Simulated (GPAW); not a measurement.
## BeSe (F-43m): refractive index against wavelength

The refractive index of BeSe (F-43m) below the direct gap (4.70 eV on the mesh) is read from one computed spectrum, n = √(Re ε).

It takes space group F-43m (No. 216, cubic). The conventional cell has a = 5.070 Å, b = 5.070 Å, c = 5.070 Å, α = 90.00°, β = 90.00°, γ = 90.00°. Se on site c has 4 Be at 2.20 Å as nearest neighbours. Be on site a is surrounded by 4 Se at 2.20 Å.

Method: GPAW 26.7.0, PBE, RPA, k-mesh 16×16×16, local fields up to 50 eV, Lorentzian half width 0.05 eV.

Launch of the response step: `OMP_NUM_THREADS=1 python df.py`. The run took 77 s, its band step included, on 1 thread of Intel(R) Xeon(R) Platinum 8488C (Sapphire Rapids) (shared host).

```tsv
wavelength (nm)	photon energy E (eV)	n
1064	1.165	2.4085
850	1.459	2.4256
700	1.771	2.4489
633	1.959	2.4657
532	2.331	2.5062
450	2.755	?
405	3.061	2.6218
```

In the single-oscillator model n² − 1 = E₀E_d/(E₀² − E²), so 1/(n² − 1) = E₀/E_d − E²/(E₀E_d) is linear in E².

Working, on the rows shown:

| x = E² (eV²) | y = 1/(n² − 1) |
| --- | --- |
| 1.35784 | 0.208295 |
| 2.12762 | 0.20477 |
| 3.13716 | 0.200116 |
| 3.83641 | 0.196863 |
| 5.43137 | 0.189357 |
| 9.37179 | 0.170247 |

Means: x̄ = 4.2104, ȳ = 0.19494. Σ(x − x̄)(y − ȳ) = -0.1991, Σ(x − x̄)² = 41.9. Slope = -0.1991 / 41.9 = -0.004752; intercept = ȳ − slope · x̄ = 0.21495. Turned back into n, the line misses the rows shown by at most 0.0012.

**Question.** Fill in the last column of the withheld row.

**Answer.** At x = 7.5912 the line gives y = 0.17887, that is 2.5672. The run gave 2.5665, so the interpolation is off by 0.0007, 0.3 % of the range in the table.

Refitted with all rows, the slope is -0.004746 and the intercept 0.21494. These give E₀ = √(intercept/−slope) = 6.73 eV and E_d = E₀/intercept = 31.3 eV; E₀ is 1.4 times the direct gap. The electronic limit at long wavelengths, without lattice vibrations, is n = √(1 + 1/intercept) = 2.378. The cell comes from an older database entry, whose edges can be off by a per cent or so. Excitons are left out; PBE gaps are as a rule too small. The values come from a sum over the points of one k-mesh and carry its error, which grows as the direct gap shrinks. The local-field cutoff holds few shells of reciprocal vectors for this small cell, so ε∞ can read a few per cent high. Spin-orbit coupling is left out.

[Logs are printed without paths, hosts, clocks, repeated set-up lines and the standing remarks that a program may print on its own settings, such as how far it seeks lower states.]
